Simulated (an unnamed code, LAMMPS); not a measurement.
**Glassy 77SiO2-6B2O3-8CaO-8MgO (mol %) (142 atoms) under strain**

Aim: relax glassy 77SiO2-6B2O3-8CaO-8MgO (mol %) (142 atoms), then change its volume to read the bulk modulus from the stress.

Program: the unnamed code. Level of theory: Kohn-Sham DFT, PBE, PAW (set soft_2), plane waves. Results are calculated unless marked as measured.

### 1. The starting structure

The cell holds 142 atoms: 37 Si, 6 B, 4 Ca, 4 Mg and 91 O. Cell: a = 12.289 Å, b = 12.289 Å, c = 12.289 Å, α = 90.0°, β = 90.0°, γ = 90.0°. 142 atoms (37 Si, 6 B, 4 Ca, 4 Mg, 91 O) placed at random at 2.31 g/cm³, melted at 3000 K for 20 ps at fixed volume with the Buckingham and Coulomb pair potential of Guillot and Sator (Geochim. Cosmochim. Acta 71, 1249 (2007)) with the boron terms of Wang et al. (J. Non-Cryst. Solids 498, 294 (2018)). Quenched from 3000 K to 300 K at 300 K/ps and fixed volume, held 10 ps at zero pressure.

What the set-up can't give: The quench rate of 300 K/ps is orders of magnitude faster than experiment, which tends to freeze in extra defects. The network of bonds at the start is that of the classical potential that made the cell, and needn't be the one that DFT or experiment would give. Only the Γ point is sampled.

### 2. Single point at the start

A single point comes first, to see the forces before anything moves.

File input.yaml:

```yaml
crystal:
  lattice:
    - [12.28925, 0.0, 0.0]
    - [0.0, 12.28925, 0.0]
    - [0.0, 0.0, 12.28925]
  atoms:
    - { symbol: Si, position: [0.2543, 0.22318, 0.41336] }
    - { symbol: Si, position: [0.10512, 0.33772, 0.56197] }
    - { symbol: Si, position: [0.92039, 0.53658, 0.37209] }
    - { symbol: Si, position: [0.03065, 0.31424, 0.12342] }
    - { symbol: Si, position: [0.59587, 0.23413, 0.26288] }
    - { symbol: Si, position: [0.77457, 0.59578, 0.98028] }
    - { symbol: Si, position: [0.09847, 0.06355, 0.8438] }
    - { symbol: Si, position: [0.33179, 0.29298, 0.92719] }
    - { symbol: Si, position: [0.35747, 0.04493, 0.56813] }
    - { symbol: Si, position: [0.16448, 0.04108, 0.3001] }
    - { symbol: Si, position: [0.68207, 0.75812, 0.13686] }
    - { symbol: Si, position: [0.75768, 0.8181, 0.66729] }
    - { symbol: Si, position: [0.10122, 0.33162, 0.8709] }
    - { symbol: Si, position: [0.54786, 0.4251, 6.0e-05] }
    - { symbol: Si, position: [0.54636, 0.01576, 0.38957] }
    - { symbol: Si, position: [0.36945, 0.59686, 0.65467] }
    - { symbol: Si, position: [0.9452, 0.78732, 0.98408] }
    - { symbol: Si, position: [0.15378, 0.65198, 0.3494] }
    - { symbol: Si, position: [0.75129, 0.4135, 0.6242] }
    - { symbol: Si, position: [0.47931, 0.34635, 0.43488] }
    - { symbol: Si, position: [0.66144, 0.19865, 0.71445] }
    - { symbol: Si, position: [0.46956, 0.61973, 0.86335] }
    - { symbol: Si, position: [0.95927, 0.0134, 0.44478] }
    - { symbol: Si, position: [0.77385, 0.97255, 0.05604] }
    - { symbol: Si, position: [0.70447, 0.61987, 0.50618] }
    - { symbol: Si, position: [0.2219, 0.4652, 0.18856] }
    - { symbol: Si, position: [0.28118, 0.63098, 0.02933] }
    - { symbol: Si, position: [0.03984, 0.7134, 0.76578] }
    - { symbol: Si, position: [0.3634, 0.93099, 0.27904] }
    - { symbol: Si, position: [0.47468, 0.59587, 0.41254] }
    - { symbol: Si, position: [0.72671, 0.02887, 0.55009] }
    - { symbol: Si, position: [0.00837, 0.9029, 0.65719] }
    [... 104 atom lines left out ...]
    - { symbol: O, position: [0.88452, 0.85686, 0.67868] }
    - { symbol: O, position: [0.1314, 0.61384, 0.76999] }
    - { symbol: O, position: [0.21947, 0.00855, 0.85657] }
    - { symbol: O, position: [0.40238, 0.07008, 0.69583] }
    - { symbol: O, position: [0.7073, 0.23552, 0.19502] }
    - { symbol: O, position: [0.22172, 0.165, 0.29848] }
kpoints:
  mp_grid: { grid: [1, 1, 1] }
hamiltonian:
  xc: pbe
scf:
  occupations: { method: fixed }
output:
  forces: true
```

Launch:

```console
> dft run input.yaml --threads 4 --pin off --max-ram 8192MiB --backend cpu --events-out ev --progress --plain --runs-dir out
```

Numbers of over 12 decimals in the logs are rounded to 6 here.

The program printed:

```text
[...]
Pseudopotentials: kind: paw
Pseudopotential: Si, paw, valence charge 4, recommended cutoff 420 eV (normal), Si.paw
Pseudopotential: B, paw, valence charge 3, recommended cutoff 420 eV (normal), B.paw
Pseudopotential: Ca, paw, valence charge 10, recommended cutoff 420 eV (normal), Ca.paw
Pseudopotential: Mg, paw, valence charge 10, recommended cutoff 420 eV (normal), Mg.paw
Pseudopotential: O, paw, valence charge 6, recommended cutoff 420 eV (normal), O.paw
[...]
Crystal: 142 atoms, lattice volume = 1855.992 Å³
Basis set: ecut = 420 eV, 36257 PW (Γ), exchange–correlation on 180×180×180 points (8 copies of the dense FFT grid, shifted against one another)
Bands: 538, of which v1, the nominal top of the filled ones, is band 396 counted from 1 (395 counted from 0)
Symmetry: 1 space group operations
Space group: P1 (ITA 1), of the structure as read, at distance tolerance 1.2e-4 Å
k-points: 1
[...]
Initial density: superposition of atomic densities (neutral atoms: chi_scale 0, normalization atom), corrected by the library's trained network
Initial wavefunctions: pseudopotential atomic-orbital guess
[...]
SCF iter   1: F=—  HF=-91201.715615 eV  |F-HF|=—  |Δ(HF+E_count)|=         —  Δρ=2.44e-3  dr2=1.27e-1  ethr=1.77e-3  ⟨swp⟩=6.0  Hψ=1856  notcnv=0  defer=139
preconditioner: auto → Resta (q_TF=auto, 2.367 Å⁻¹)  ε∞=3.1  [insulator: Δε(μ)=3.223 eV  Ē_g=16.313 eV  n_scr=436 (ndim 8)  ℏωp=23.6 eV  f_vac=0.152  ε∞_Penn≈3.1]
SCF iter   2: F=—  HF=-91201.713866 eV  |F-HF|=—  |Δ(HF+E_count)|=   1.75e-3  Δρ=1.31e-3  dr2=2.99e-2  ethr=1.60e-5  ⟨swp⟩=4.0  Hψ=943  notcnv=0  defer=140
SCF iter   3: F=—  HF=-91201.717903 eV  |F-HF|=—  |Δ(HF+E_count)|=   4.04e-3  Δρ=5.80e-4  dr2=8.14e-3  ethr=3.78e-6  ⟨swp⟩=3.0  Hψ=687  notcnv=0  defer=122
automatic band count: iteration 3 solves 520 bands in place of 538: the levels show a gap, and the empty bands left out lie too high to hold charge; the band table lists the bands solved (type scf.n_extra_bands for more)
SCF iter   4: F=—  HF=-91201.717643 eV  |F-HF|=—  |Δ(HF+E_count)|=   2.60e-4  Δρ=1.68e-4  dr2=6.51e-4  ethr=1.03e-6  ⟨swp⟩=3.0  Hψ=687  notcnv=0  defer=122
SCF iter   5: F=—  HF=-91201.717737 eV  |F-HF|=—  |Δ(HF+E_count)|=   9.43e-5  Δρ=9.82e-5  dr2=1.58e-4  ethr=8.22e-8  ⟨swp⟩=2.0  Hψ=797  notcnv=0  defer=122
SCF iter   6: F=—  HF=-91201.717725 eV  |F-HF|=—  |Δ(HF+E_count)|=   1.15e-5  Δρ=3.37e-5  dr2=1.93e-5  ethr=1.99e-8  ⟨swp⟩=2.0  Hψ=712  notcnv=0  defer=122
SCF iter   7: F=—  HF=-91201.722054 eV  |F-HF|=—  |Δ(HF+E_count)|=   4.33e-3  Δρ=1.13e-5  dr2=2.39e-6  ethr=2.43e-9  ⟨swp⟩=2.0  Hψ=916  notcnv=0  defer=122
SCF iter   8: F=—  HF=-91201.722056 eV  |F-HF|=—  |Δ(HF+E_count)|=   1.74e-6  Δρ=6.72e-6  dr2=7.23e-7  ethr=3.02e-10  ⟨swp⟩=2.0  Hψ=776  notcnv=0  defer=122
SCF iter   9: F=-91201.722056 eV  HF=-91201.722056 eV  |F-HF|=2.88e-8  |Δ(HF+E_count)|=   5.87e-8  Δρ=1.91e-6  dr2=6.66e-8  ethr=1.26e-11  ⟨swp⟩=3.0  Hψ=1991  notcnv=0
SCF 1 converged in 9 iterations: F = -91201.722056 eV  dr2 = 6.66e-8
[...]
SCF converged after 9 iterations
Free energy (F): -91201.722056 eV
Harris-Foulkes:  -91201.722056 eV  (|F-HF|=2.88e-8)
Internal energy: -91201.722056 eV  (E = F + TS)
E sigma→0 (E₀):  -91201.722056 eV
Fermi energy:    4.217952 eV
--- Per-component energies (eV) ---
[...]
Σ components = -91201.722056   (vs F -91201.722056, Δ=0.00e0)
--- Forces (eV/Å), atoms counted from 1 ---
  atom   1  Si    -0.13802951    -0.50723769     3.37225641
  atom   2  Si     1.48045601    -0.16605292     2.67470476
  atom   3  Si    -1.43564766    -2.27447104    -1.07422650
  atom   4  Si     0.04206832    -0.22121587    -2.92945053
[...]
atom 142  O     -0.27271113     0.38428487    -0.44733838
  max |Σ_I F_I| component: 6.25e-5 eV/Å
```

It took 26 s on 4 threads of Intel Xeon Platinum 8488C (Sapphire Rapids), shared host; peak memory 2.7 GiB; 95 s of CPU time.

The r.m.s. force at the start is 1.1 eV/Å.

### 3. Cell and atoms relaxed

The cell is relaxed with the atoms, since the starting lattice needn't suit this functional.

File input.yaml:

```yaml
crystal:
  lattice:
    - [12.28925, 0.0, 0.0]
    - [0.0, 12.28925, 0.0]
    - [0.0, 0.0, 12.28925]
  atoms:
    [... the 142 atom lines of step 2 ...]
kpoints:
  mp_grid: { grid: [1, 1, 1] }
hamiltonian:
  xc: pbe
scf:
  occupations: { method: fixed }
output:
  forces: true
relax:
  f_tol: 0.05
  max_steps: 150
  cell: {}
```

The program printed:

```text
[...]
Crystal: 142 atoms, lattice volume = 1855.992 Å³
Basis set: ecut = 420 eV, 36257 PW (Γ), exchange–correlation on 180×180×180 points (8 copies of the dense FFT grid, shifted against one another)
Bands: 538, of which v1, the nominal top of the filled ones, is band 396 counted from 1 (395 counted from 0)
Symmetry: 1 space group operations
[...]
k-points: 1
[...]
SCF iter   1: F=—  HF=-91201.715614 eV  |F-HF|=—  |Δ(HF+E_count)|=         —  Δρ=2.44e-3  dr2=1.27e-1  ethr=1.77e-3  ⟨swp⟩=6.0  Hψ=1856  notcnv=0  defer=139
[...]
SCF iter   9: F=-91201.722056 eV  HF=-91201.722056 eV  |F-HF|=2.87e-8  |Δ(HF+E_count)|=   5.88e-8  Δρ=1.91e-6  dr2=6.67e-8  ethr=1.26e-11  ⟨swp⟩=3.0  Hψ=1990  notcnv=0
SCF 1 converged in 9 iterations: F = -91201.722056 eV  dr2 = 6.67e-8
[...]
relax step   1: F+E_penalty+E_count = -91201.72205631 eV  Δ(F+E_penalty+E_count) = +0.000e0 eV  max|allowed force component| = 4.298e0 eV/Å  Δτ_max = 0.0000 Å  P = +0.347 GPa  Ω = 1855.992 Å³  (9 SCF iters, dr2 threshold 1.00e-7 eV, accepted)
[... from here on, the SCF cycles and remarks between the steps are left out ...]
relax step   2: F+E_penalty+E_count = -91207.51420224 eV  Δ(F+E_penalty+E_count) = -5.792e0 eV  max|allowed force component| = 2.908e0 eV/Å  Δτ_max = 0.1949 Å  P = +0.179 GPa  Ω = 1869.392 Å³  energy of the carried Pulay correction = -4.807e-2 eV  (7 SCF iters, dr2 threshold 1.42e-5 eV, accepted)
relax step   3: F+E_penalty+E_count = -91211.13222643 eV  Δ(F+E_penalty+E_count) = -3.618e0 eV  max|allowed force component| = 8.240e-1 eV/Å  Δτ_max = 0.1947 Å  P = +0.046 GPa  Ω = 1889.844 Å³  energy of the carried Pulay correction = -1.208e-1 eV  (8 SCF iters, dr2 threshold 1.42e-5 eV, accepted)
relax step   4: F+E_penalty+E_count = -91212.24457466 eV  Δ(F+E_penalty+E_count) = -1.112e0 eV  max|allowed force component| = 4.379e-1 eV/Å  Δτ_max = 0.2000 Å  P = +0.032 GPa  Ω = 1919.621 Å³  energy of the carried Pulay correction = -2.252e-1 eV  (8 SCF iters, dr2 threshold 1.42e-5 eV, accepted)
relax step   5: F+E_penalty+E_count = -91212.55389230 eV  Δ(F+E_penalty+E_count) = -3.093e-1 eV  max|allowed force component| = 4.240e-1 eV/Å  Δτ_max = 0.1270 Å  P = -0.233 GPa  Ω = 1930.526 Å³  energy of the carried Pulay correction = -2.631e-1 eV  (7 SCF iters, dr2 threshold 1.20e-5 eV, accepted)
relax step   6: F+E_penalty+E_count = -91212.88603340 eV  Δ(F+E_penalty+E_count) = -3.321e-1 eV  max|allowed force component| = 2.608e-1 eV/Å  Δτ_max = 0.2000 Å  P = -0.096 GPa  Ω = 1936.532 Å³  energy of the carried Pulay correction = -2.838e-1 eV  (7 SCF iters, dr2 threshold 1.12e-5 eV, accepted)
relax step   7: F+E_penalty+E_count = -91213.00399958 eV  Δ(F+E_penalty+E_count) = -1.180e-1 eV  max|allowed force component| = 4.578e-1 eV/Å  Δτ_max = 0.1936 Å  P = -0.248 GPa  Ω = 1941.910 Å³  energy of the carried Pulay correction = -3.023e-1 eV  (7 SCF iters, dr2 threshold 4.25e-6 eV, accepted)
relax step   8: F+E_penalty+E_count = -91213.10558037 eV  Δ(F+E_penalty+E_count) = -1.016e-1 eV  max|allowed force component| = 3.597e-1 eV/Å  Δτ_max = 0.1222 Å  P = +0.117 GPa  Ω = 1941.258 Å³  energy of the carried Pulay correction = -3.001e-1 eV  (7 SCF iters, dr2 threshold 1.31e-5 eV, accepted)
relax step   9: F+E_penalty+E_count = -91213.17226718 eV  Δ(F+E_penalty+E_count) = -6.669e-2 eV  max|allowed force component| = 2.956e-1 eV/Å  Δτ_max = 0.1998 Å  P = -0.201 GPa  Ω = 1952.571 Å³  energy of the carried Pulay correction = -3.389e-1 eV  (7 SCF iters, dr2 threshold 8.09e-6 eV, accepted)
relax step  10: F+E_penalty+E_count = -91213.25596931 eV  Δ(F+E_penalty+E_count) = -8.370e-2 eV  max|allowed force component| = 3.023e-1 eV/Å  Δτ_max = 0.1587 Å  P = +0.036 GPa  Ω = 1957.060 Å³  energy of the carried Pulay correction = -3.542e-1 eV  (7 SCF iters, dr2 threshold 5.46e-6 eV, accepted)
relax step  11: F+E_penalty+E_count = -91213.30664528 eV  Δ(F+E_penalty+E_count) = -5.068e-2 eV  max|allowed force component| = 3.862e-1 eV/Å  Δτ_max = 0.1543 Å  P = -0.235 GPa  Ω = 1962.337 Å³  energy of the carried Pulay correction = -3.722e-1 eV  (7 SCF iters, dr2 threshold 5.71e-6 eV, accepted)
relax step  12: F+E_penalty+E_count = -91213.35983569 eV  Δ(F+E_penalty+E_count) = -5.319e-2 eV  max|allowed force component| = 2.805e-1 eV/Å  Δτ_max = 0.0893 Å  P = +0.209 GPa  Ω = 1958.995 Å³  energy of the carried Pulay correction = -3.608e-1 eV  (7 SCF iters, dr2 threshold 9.32e-6 eV, accepted)
relax step  13: F+E_penalty+E_count = -91213.42823615 eV  Δ(F+E_penalty+E_count) = -6.840e-2 eV  max|allowed force component| = 2.197e-1 eV/Å  Δτ_max = 0.2000 Å  P = -0.067 GPa  Ω = 1961.900 Å³  energy of the carried Pulay correction = -3.707e-1 eV  (7 SCF iters, dr2 threshold 4.92e-6 eV, accepted)
relax step  14: F+E_penalty+E_count = -91213.47337753 eV  Δ(F+E_penalty+E_count) = -4.514e-2 eV  max|allowed force component| = 2.092e-1 eV/Å  Δτ_max = 0.1118 Å  P = -0.168 GPa  Ω = 1960.381 Å³  energy of the carried Pulay correction = -3.655e-1 eV  (7 SCF iters, dr2 threshold 3.02e-6 eV, accepted)
[...]
relax step  19: F+E_penalty+E_count = -91213.58427213 eV  Δ(F+E_penalty+E_count) = -6.188e-3 eV  max|allowed force component| = 9.003e-2 eV/Å  Δτ_max = 0.0261 Å  P = -0.031 GPa  Ω = 1955.205 Å³  energy of the carried Pulay correction = -3.479e-1 eV  (7 SCF iters, dr2 threshold 4.31e-7 eV, accepted)
relax step  20: F+E_penalty+E_count = -91213.54489295 eV  Δ(F+E_penalty+E_count) = +3.938e-2 eV  max|allowed force component| = 4.119e-1 eV/Å  Δτ_max = 0.1669 Å  P = -0.012 GPa  Ω = 1947.452 Å³  energy of the carried Pulay correction = -3.214e-1 eV  (9 SCF iters, dr2 threshold 5.07e-7 eV, rejected (line search))
relax step  21: F+E_penalty+E_count = -91213.60433842 eV  Δ(F+E_penalty+E_count) = -2.007e-2 eV  max|allowed force component| = 5.789e-2 eV/Å  Δτ_max = 0.0571 Å  P = +0.003 GPa  Ω = 1952.835 Å³  energy of the carried Pulay correction = -3.398e-1 eV  (12 SCF iters, accepted)
relax step  22: F+E_penalty+E_count = -91213.60958135 eV  Δ(F+E_penalty+E_count) = -5.243e-3 eV  max|allowed force component| = 3.488e-2 eV/Å  Δτ_max = 0.0207 Å  P = +0.006 GPa  Ω = 1951.880 Å³  energy of the carried Pulay correction = -3.365e-1 eV  (7 SCF iters, dr2 threshold 2.09e-7 eV, accepted)
relax step  23: F+E_penalty+E_count = -91214.14360508 eV  Δ(F+E_penalty+E_count) = -5.340e-1 eV  max|allowed force component| = 3.523e-2 eV/Å  Δτ_max = 0.0000 Å  P = +0.460 GPa  Ω = 1951.880 Å³  stress off target by 7.67e-1 GPa  SCF on the basis re-selected at this cell (its energy is not comparable with the rows above)  (8 SCF iters)
relax step  24: F+E_penalty+E_count = -91214.11233676 eV  Δ(F+E_penalty+E_count) = +3.127e-2 eV  max|allowed force component| = 7.458e-2 eV/Å  Δτ_max = 0.0260 Å  P = -0.227 GPa  Ω = 1968.825 Å³  energy of the carried Pulay correction = -5.861e-2 eV  (7 SCF iters, dr2 threshold 1.47e-6 eV, accepted)
relax step  25: F+E_penalty+E_count = -91214.12827337 eV  Δ(F+E_penalty+E_count) = -1.594e-2 eV  max|allowed force component| = 6.375e-2 eV/Å  Δτ_max = 0.0214 Å  P = -0.071 GPa  Ω = 1966.683 Å³  energy of the carried Pulay correction = -5.125e-2 eV  (7 SCF iters, dr2 threshold 3.48e-7 eV, accepted)
relax step  26: F+E_penalty+E_count = -91214.12346164 eV  Δ(F+E_penalty+E_count) = +4.812e-3 eV  max|allowed force component| = 8.840e-2 eV/Å  Δτ_max = 0.0224 Å  P = -0.067 GPa  Ω = 1968.417 Å³  energy of the carried Pulay correction = -5.722e-2 eV  (7 SCF iters, dr2 threshold 2.54e-7 eV, accepted)
relax step  27: F+E_penalty+E_count = -91214.13144484 eV  Δ(F+E_penalty+E_count) = -7.983e-3 eV  max|allowed force component| = 6.307e-2 eV/Å  Δτ_max = 0.0132 Å  P = +0.041 GPa  Ω = 1967.221 Å³  energy of the carried Pulay correction = -5.311e-2 eV  (7 SCF iters, dr2 threshold 4.88e-7 eV, accepted)
relax step  28: F+E_penalty+E_count = -91214.13014964 eV  Δ(F+E_penalty+E_count) = +1.295e-3 eV  max|allowed force component| = 3.079e-2 eV/Å  Δτ_max = 0.0079 Å  P = +0.026 GPa  Ω = 1968.076 Å³  energy of the carried Pulay correction = -5.607e-2 eV  (7 SCF iters, dr2 threshold 2.49e-7 eV, accepted)
relax step  29: F+E_penalty+E_count = -91214.19678285 eV  Δ(F+E_penalty+E_count) = -6.663e-2 eV  max|allowed force component| = 3.081e-2 eV/Å  Δτ_max = 0.0000 Å  P = +0.083 GPa  Ω = 1968.076 Å³  stress off target by 1.23e-1 GPa  SCF on the basis re-selected at this cell (its energy is not comparable with the rows above)  (6 SCF iters)
relax step  30: F+E_penalty+E_count = -91214.18806120 eV  Δ(F+E_penalty+E_count) = +8.722e-3 eV  max|allowed force component| = 2.297e-2 eV/Å  Δτ_max = 0.0124 Å  P = -0.003 GPa  Ω = 1971.246 Å³  energy of the carried Pulay correction = -1.082e-2 eV  (8 SCF iters, dr2 threshold 3.79e-8 eV, accepted)
relax step  31: F+E_penalty+E_count = -91214.20071154 eV  Δ(F+E_penalty+E_count) = -1.265e-2 eV  max|allowed force component| = 2.304e-2 eV/Å  Δτ_max = 0.0000 Å  P = +0.002 GPa  Ω = 1971.246 Å³  stress off target by 7.07e-3 GPa  SCF on the basis re-selected at this cell (its energy is not comparable with the rows above)  (5 SCF iters)
[...]
SCF converged after 5 iterations
Free energy (F): -91214.200712 eV
[...]
Internal energy: -91214.200712 eV  (E = F + TS)
E sigma→0 (E₀):  -91214.200712 eV
Fermi energy:    2.943594 eV
[...]
--- Forces (eV/Å), atoms counted from 1 ---
  atom   1  Si    -0.00099685    -0.01519811    -0.00013402
  atom   2  Si     0.00118563    -0.00091072    -0.00308959
  atom   3  Si    -0.00454041    -0.00848369     0.00214451
  atom   4  Si    -0.00438404    -0.00519356    -0.00048970
  atom   5  Si     0.01893456    -0.00269791    -0.00136535
  atom   6  Si    -0.00715787    -0.00407091    -0.00357007
  atom   7  Si     0.00571736    -0.00115028     0.00915451
  atom   8  Si    -0.00232496    -0.00609652     0.00706816
  atom   9  Si     0.00398160     0.00557058     0.01995641
  atom  10  Si     0.00540367     0.00798990    -0.00585779
  atom  11  Si     0.00353513    -0.00137833    -0.00642510
  atom  12  Si    -0.00395460    -0.00205363    -0.00084170
  atom  13  Si    -0.00612992     0.00002662     0.00176376
  atom  14  Si     0.00147430     0.00094535    -0.00060464
[...]
atom 141  O     -0.00758499     0.00463316     0.00284262
  atom 142  O     -0.00051578    -0.00095961     0.00046040
  max |Σ_I F_I| component: 3.21e-5 eV/Å
--- Stress (GPa, compression-positive) ---
        0.001874      -0.004339       0.004391
       -0.004339       0.002204       0.003252
        0.004397       0.003256       0.003215
  P = ⅓ Tr σ = 0.0024 GPa (0.024 kbar)
--- Relaxed structure (28 steps of the walk, 27 accepted, 3 SCFs on fresh bases) ---
  F+E_penalty+E_count = -91214.20071154 eV   max|allowed force component| = 2.304e-2 eV/Å   (the final SCF, on the basis selected at the relaxed cell)
  cell:  # Å, volume = 1971.2463 Å³
    - [12.430028, -0.206124, 0.291619]
    - [-0.206124, 12.542106, -0.012373]
    - [0.291619, -0.012373, 12.654697]
  atoms:
    - { symbol: Si, position: [0.285463, 0.224304, 0.427835] }
    - { symbol: Si, position: [0.137550, 0.334064, 0.570941] }
    - { symbol: Si, position: [0.917601, 0.528291, 0.368783] }
    - { symbol: Si, position: [0.021002, 0.300682, 0.100778] }
[...]
- { symbol: O, position: [0.258469, 0.161643, 0.315231] }
```

Wall time 12 min (4 threads); peak memory 2.9 GiB.

The relaxation converged after 28 steps, with a largest force component of 0.023 eV/Å.

(Part 1 of 3 ends here.)

[Logs are printed without paths, hosts, clocks, repeated set-up lines and the standing remarks that a program may print on its own settings, such as how far it seeks lower states.]

[Hosts, paths, dates, database ids (printed as entryN), source tags and the programs' standing remarks are cut or masked in the printed files.]
